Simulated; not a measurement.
# Charge state −1 of Se_P in BP (F-43m), part 2 of 2

Aim: the structure, spin and electronic states of Se_P in BP (F-43m) with charge −1. The model is a cell of 54 host atoms with 1 P taken out and 1 Se put in.

Plane-wave PAW DFT, r2SCAN; relaxation and single points of a defect supercell at fixed charge in a uniform background.

So far: The structure; Relaxation, r2SCAN.

## 3. Levels and charges at this geometry

Level of this step: plane-wave PAW DFT, r2SCAN; single point of a charged defect supercell on the structure relaxed with r2SCAN; PAW set soft_1.

This run also reports how far each state near the gap is spread.

Contents of qm1.point/input.yaml:

```yaml
crystal:
  checkpoint: "../qm1.relax.run"
  host: checkpoint
total_charge: -1
basis:
  ecutwfc: 500
  xc_grid: 2
hamiltonian:
  xc: r2scan
  pseudopotentials: { kind: paw, paw: { folder: soft_1 } }
kpoints:
  mp_grid: { grid: [2, 2, 2], shift: [0.5, 0.5, 0.5] }
scf:
  occupations: { method: fixed }
  max_iter: 60
output:
  forces: true
  eigenvalues: true
  charged_corrections:
    epsilon: 9.31
    static_epsilon: 9.42
    defect_position: [0.25, 0.583333, 0.583333]
  eigenstates: { localisation: true }
  populations: true
  band_densities: [{ bands: [v1, v1] }, { bands: [c1, c1] }]
  write_density: true
  write_potential: true
  volumetric_format: npy
  elf: true
checkpoint:
  read: "../qm1.relax.run"
  write: "../qm1.point.run"
  compress: false
  write_wavefunctions: false
  write_every: 100000
```

Launch:

```sh
dft run input.yaml --threads 4 --pin off --max-ram 7536MiB --backend cpu --events-out ev --progress --plain --runs-dir out
```

Numbers of over 12 decimals in the logs are rounded to 6 here.

Output:

```text
[...]
crystal.checkpoint: the structure is that of <dir>, a `relax` run, at its step 5: its result, under r2scan at a charge of -1 e; 54 atoms read, 0 with a starting moment; crystal.structure_sha256 for this input is
[...]
Crystal: 54 atoms, lattice volume = 630.129 Å³
Basis set: ecut = 500 eV, 16049 PW (Γ), exchange–correlation on 144×144×144 points (8 copies of the dense FFT grid, shifted against one another)
Bands: 168, of which v1, the nominal top of the filled ones, is band 114 counted from 1 (113 counted from 0)
Symmetry: 1 space group operations
[...]
k-points: 4 of 8 (time reversal used)
[...]
SCF iter   1: F=—  HF=-29455.914510 eV  |F-HF|=—  |Δ(HF+E_count)|=         —  Δρ=1.76e-6  dr2=1.26e-8  dr2_τ=2.04e-10  ethr=1.75e-11  ⟨swp⟩=3.0  Hψ=1589  notcnv=0
[...]
SCF iter   2: F=-29455.914510 eV  HF=-29455.914510 eV  |F-HF|=1.95e-9  |Δ(HF+E_count)|=   2.97e-9  Δρ=1.04e-6  dr2=4.81e-9  dr2_τ=5.54e-11  ethr=5.53e-12  ⟨swp⟩=8.8  Hψ=3227  notcnv=0
SCF 1 converged in 2 iterations: F = -29455.914510 eV  dr2 = 4.81e-9
[...]
SCF converged after 2 iterations
Free energy (F): -29455.914510 eV
[...]
Internal energy: -29455.914510 eV  (E = F + TS)
E sigma→0 (E₀):  -29455.914510 eV
Fermi energy:    10.990014 eV
[...]
--- Forces (eV/Å), atoms counted from 1 ---
  atom   1  B      0.00027781    -0.00151391    -0.00006958
  atom   2  P     -0.00219098     0.00129622     0.00121398
  [... 5 atoms left out ...]
  atom   8  P      0.00487423     0.00210490    -0.00209764
  [... 1 atom left out ...]
  atom  10  Se     0.00003956     0.00415499    -0.00034306
  [... 3 atoms left out ...]
  atom  14  P      0.00013325    -0.00094361     0.00067301
  [... 1 atom left out ...]
  atom  16  P     -0.00252642     0.00060850    -0.00025254
  atom  17  B      0.00604886    -0.00746933    -0.00713939
  [... 8 atoms left out ...]
  atom  26  P     -0.00057481    -0.00221751     0.00119962
  [... 1 atom left out ...]
  atom  28  P      0.00485404     0.00223196     0.00182135
  atom  29  B     -0.00100872    -0.00418899     0.00358245
  [... 3 atoms left out ...]
  atom  33  B     -0.00436432     0.00056853     0.00235703
  [... 1 atom left out ...]
  atom  35  B     -0.00474059    -0.00312715    -0.00302702
  [... 19 atoms left out ...]
  max |Σ_I F_I| component: 4.26e-3 eV/Å
--- Charged-cell corrections in eV (Makov–Payne, q = -1.000 e, ε = 9.310 of the electrons, 9.420 with the ions) ---
[...]
E_corr1          = +0.260537  (monopole, q²α_M/2εL)
  F Makov-Payne    = n/a  (the rows are of the electrons' constant alone; dft place-levels tells what screens the charge)
[...]
--- Band table (eV) ---
[...]
[... further k-points left out ...]
--- Löwdin populations: 54 sites ---
  site symbol       q [e]
     0      B      3.6566
     1      P      4.3132
  [... 5 atoms left out ...]
     7      P      4.3129
  [... 1 atom left out ...]
     9     Se     15.2766
  [... 3 atoms left out ...]
    13      P      4.3038
  [... 1 atom left out ...]
    15      P      4.3094
    16      B      3.6108
  [... 8 atoms left out ...]
    25      P      4.3039
  [... 1 atom left out ...]
    27      P      4.3094
    28      B      3.6108
  [... 3 atoms left out ...]
    32      B      3.6108
  [... 1 atom left out ...]
    34      B      3.6040
  [... 19 atoms left out ...]
  spilling = 0.009025 (of n_electrons = 228.000000)
--- Band densities, each state counted as filled ---
  window                                       electrons  max residual (eV)  cut levels
  bands: [v1, v1]                               2.000000             3.4e-9           0
  bands: [c1, c1]                               2.000000             2.9e-5           1
```

Elapsed: 24 s, on 4 threads of Arm Neoverse V2, shared host; peak memory 2.7 GiB; 95 s of CPU time.

From eigenstates.tsv, first k-point; energies on the run's zero. The participation number counts the atoms that a state is spread over, of 54; bands count from 0.

| spin | band | energy (eV) | occupation | participation | largest share on | share |
| --- | --- | --- | --- | --- | --- | --- |
| both | 108 | 8.114 | 2.00 | 53.1 | B43 | 0.02 |
| both | 109 | 8.114 | 2.00 | 53.1 | B15 | 0.02 |
| both | 110 | 8.325 | 2.00 | 52.4 | B9 | 0.03 |
| both | 111 | 9.066 | 2.00 | 52.9 | B9 | 0.02 |
| both | 112 | 9.066 | 2.00 | 52.9 | B9 | 0.02 |
| both | 113 | 10.925 | 2.00 | 41.9 | B29 | 0.05 |
| both | 114 | 11.138 | 0.00 | 53.0 | Se10 | 0.03 |
| both | 115 | 11.138 | 0.00 | 53.1 | Se10 | 0.03 |
| both | 116 | 11.340 | 0.00 | 45.0 | Se10 | 0.06 |
| both | 117 | 11.479 | 0.00 | 50.7 | B29 | 0.03 |
| both | 118 | 11.479 | 0.00 | 50.7 | B17 | 0.03 |

Under r2SCAN at the first k-point of a 2×2×2 shifted mesh, the highest filled state is spread over 42 of 54 atoms, and the lowest empty one, 0.21 eV above it, is spread over 53 of 54 atoms.

Valence electrons by atom (Löwdin), nearest atoms first, with the excess over far atoms of the same element, which can also hold differences between inequivalent host sites (the log counts sites from 0):

| atom | distance from the centre (Å) | electrons | excess |
| --- | --- | --- | --- |
| Se10 | 0.01 | 15.277 | - |
| B35 | 2.07 | 3.604 | -0.054 |
| B33 | 2.08 | 3.611 | -0.047 |
| B29 | 2.09 | 3.611 | -0.047 |
| B17 | 2.09 | 3.611 | -0.047 |
| P26 | 3.22 | 4.304 | -0.010 |
| P8 | 3.22 | 4.313 | -0.001 |
| P28 | 3.22 | 4.309 | -0.004 |

Smooth density of the highest filled band in the ac plane at fractional y = 0.583, through the centre, with atoms of P and Se within 0.45 Å of it.

Ten even steps from '_' (-0.45 × 1e-2 Å⁻³) to '@' (2.32 × 1e-2 Å⁻³), each cell a mean:
```
::::::::::::::::::::::::::::::::::::::::------::::::::
::::::::::::::::::::::::::----::..::::::::::----::..::
----::----==--::::::::::::--==--::::::::::::--==--::--
====------====--::::::::::::------::::::::::------::--
======--------::::::--::::::::::::::::::::::::::::::::
==++==----::::::::::------::::::::::::::::::::::::::::
--++==----::::::::::------::::::::::::--::::::::::::::
--==--::------::::::::::::::::::::::::::::::::::::::::
::::::::==++====--::::::::::::::::::::::::::::::::::::
::::::::++##__..==--::::::----::::::::::::::----::..::
::::::::++@@**::==--::::--====--::::::::::::--==--::::
--::::::--**%%**++--::------====::::----::::::----::::
::----::::------::::------------::::------::::::::::::
::------::::::::::--======----::::::------::::::::::::
::--------::::::::==++++====--::::::--------::::::::::
::::::::::::::::::----========--::::::----::::::::::::
::::::::::::::::::::::::::::--::::::::::::::::::::....
::::::::--::::..::::::::::::--::..::::::::::::::::..::
::::::::--==--::::::::::::--==--::::::::::::------::::
::::::::----==--::::::::::----==------::::::::----::::
::::::::::::::::::::::::::::::::::------::::::::::::::
--------::::::::::::::::::::::::::--====----::::::::::
----------::::::::::--::::::::::::--==++==--::::::::::
::----------::::::--::::::::::::::::--====----::::::::
```
Columns run along a (9.6 Å), rows up along c (9.6 Å). Atoms in or near the plane, at fractional coordinates: P at (0.25, 0.25), Se at (0.25, 0.58), P at (0.25, 0.92), P at (0.58, 0.25), P at (0.58, 0.58), P at (0.58, 0.92), P at (0.92, 0.25), P at (0.91, 0.58), P at (0.91, 0.92).

Smooth density of the lowest empty band in the ac plane at fractional y = 0.583, through the centre, with atoms of P and Se within 0.45 Å of it.

Values in units of 1e-2 Å⁻³, 13 rows by 16 columns, each cell a mean:
```
0.5 0.5 0.2 0.2 0.5 0.3 0.1 0.1 0.1 0.2 0.3 0.2 0.1 0.3 0.2 0.4
0.3 0.1 0.2 0.5 0.4 0.5 0.4 0.2 0.2 0.1 0.2 0.2 0.2 0.4 0.4 0.3
0.5 0.3 0.2 0.5 1.0 0.5 0.4 0.5 0.3 0.1 0.2 0.2 0.3 0.5 0.5 0.3
0.9 0.6 0.7 0.8 0.9 1.8 0.7 0.4 0.5 0.2 0.2 0.5 0.5 0.6 0.6 0.5
1.3 0.9 1.0 2.6 1.6 1.0 1.6 0.7 0.4 0.4 0.5 0.7 0.7 0.6 0.4 0.5
1.5 1.1 0.5 0.7 0.1 2.4 0.5 0.8 0.7 0.2 0.6 0.8 0.6 0.4 0.2 0.6
0.5 0.8 0.8 0.6 0.9 1.5 0.6 0.2 0.2 0.2 0.2 0.3 0.4 0.4 0.3 0.3
0.6 0.3 0.7 1.2 1.1 0.9 0.6 0.4 0.1 0.2 0.6 0.4 0.2 0.4 0.4 0.6
0.8 0.6 0.3 1.1 1.3 1.0 0.7 0.5 0.4 0.2 0.7 0.9 0.3 0.4 0.6 0.3
0.4 0.4 0.4 0.2 0.3 0.4 0.5 0.4 0.3 0.2 0.4 0.4 0.3 0.2 0.2 0.3
0.5 0.4 0.4 0.3 0.4 0.6 0.6 0.6 0.5 0.3 0.4 0.3 0.2 0.2 0.3 0.2
0.3 0.2 0.4 0.5 0.6 0.7 0.4 0.3 0.3 0.1 0.2 0.3 0.2 0.2 0.2 0.4
1.0 0.4 0.2 0.7 0.8 0.6 0.4 0.2 0.2 0.2 0.2 0.3 0.3 0.3 0.3 0.6
```
Columns run along a (9.6 Å), rows up along c (9.6 Å). Atoms in or near the plane, at fractional coordinates: P at (0.25, 0.25), Se at (0.25, 0.58), P at (0.25, 0.92), P at (0.58, 0.25), P at (0.58, 0.58), P at (0.58, 0.92), P at (0.92, 0.25), P at (0.91, 0.58), P at (0.91, 0.92).

ELF in the ac plane at fractional y = 0.583, through the centre, with atoms of P and Se within 0.45 Å of it. It is the smooth field of the valence electrons, not physical close to the nuclei.

Ten even steps from '0' (0.01) to '9' (0.90), each cell a mean:
```
967994279967995279967994269
975794016975794006975794006
663366102663365102663365202
752125788752025788752025788
962002689972002699962002699
863111368874212468874212468
555555555566654676556655676
656887787558986798657986799
866886478857995279967994279
864685126864785016875794016
652367425762365202663365102
752026777762025777752125778
962002588862002699962002699
874211357753212468874212468
556654566556655666556655676
657986798657986798657986798
967995279967995279967995269
975794016976895016875794016
663365102663465102663365202
752125777752125778752025778
962002699962002699962002699
874212468874212368874212468
556655666556655676556655676
657986798658986798657986799
```
Columns run along a (9.6 Å), rows up along c (9.6 Å). Atoms in or near the plane, at fractional coordinates: P at (0.25, 0.25), Se at (0.25, 0.58), P at (0.25, 0.92), P at (0.58, 0.25), P at (0.58, 0.58), P at (0.58, 0.92), P at (0.92, 0.25), P at (0.91, 0.58), P at (0.91, 0.92).

From the caveats of place-levels on the r2SCAN run of this state at a 2×2×2 shifted mesh, each cut to its opening words:

- charge −1: it parts from the run at its places by a charge that spreads by about 2.8 Å along one vector (1.4 Å or more is wide), by its potential at epsilon 9.31, taken [...]
- charge −1: a band-filling correction moves a carrier to the host's band edge, which changes its energy by -0.311 eV
- charge −1: its alignment with the host at atomic sites is doubtful: the mean over the far sites moves by -0.0671 eV from their farther parts to their nearer, more than [...]

## 4. Outcome

```
charge                                                                 : −1
total moment                                                           : none, the run has no spin polarisation
energy gained in the first finished relaxation of this state as set up : 2.06 eV, from the randomly displaced start
largest displacement from the ideal sites                              : 0.12 Å
neighbours of Se10                                                     : B 2.08, B 2.08, B 2.08, B 2.09, P 3.22, P 3.22, P 3.22, P 3.22, P 3.22, P 3.22, P 3.22, P 3.22, P 3.22, P 3.23 Å
move of Se10 off its site                                              : 0.01 Å
highest filled state at the first k-point                              : spread over 42 of 54 atoms
lowest empty state at the first k-point                                : 0.21 eV above it, spread over 53 of 54 atoms
```

**Reading.** At charge −1 the cell relaxes by 2.06 eV from its start (a figure that depends in part on that start) in its first finished relaxation; after the last one (r2SCAN) atoms stand up to 0.12 Å from the ideal sites; at the first k-point the highest filled state is spread over 42 of 54 atoms and the lowest empty one lies 0.21 eV above it. place-levels (r2SCAN) holds charge −1 at 0 μB (lowest) and 2 μB (0.53 eV over the lowest), and puts (0/−1) at 1.44 eV (with band filling) above the valence top, with a gap of 1.41 eV. The energy fell by 2.061 eV from the randomly displaced start; against the sites as typed, B29 ends farthest off, by 0.12 Å, once the mean shift is taken out. Against a neutral run at the same places, place-levels reads the difference in charge as wide (2.81 Å where it is widest against the cell, wide from 1.36 Å); the carrier so read can be that of either run. Under r2SCAN at a 2×2×2 shifted mesh, the place-levels run that reads this state adds a band-filling term of -0.31 eV, which it does where it finds carriers beyond a band edge of the host. Limits: r2SCAN makes the gap too small and tends to spread out bound carriers.

[Logs are printed without paths, hosts, clocks, repeated set-up lines and the standing remarks that a program may print on its own settings, such as how far it seeks lower states.]

[Hosts, paths, dates, database ids (printed as entryN), source tags and the programs' standing remarks are cut or masked in the printed files.]

[A defect's name tells the site on which it was built; relaxed atoms can leave that site.]

[For some hosts the program warned that the k-mesh of the response run may be too coarse for force constants and the static dielectric constant; such warnings are not shown here.]
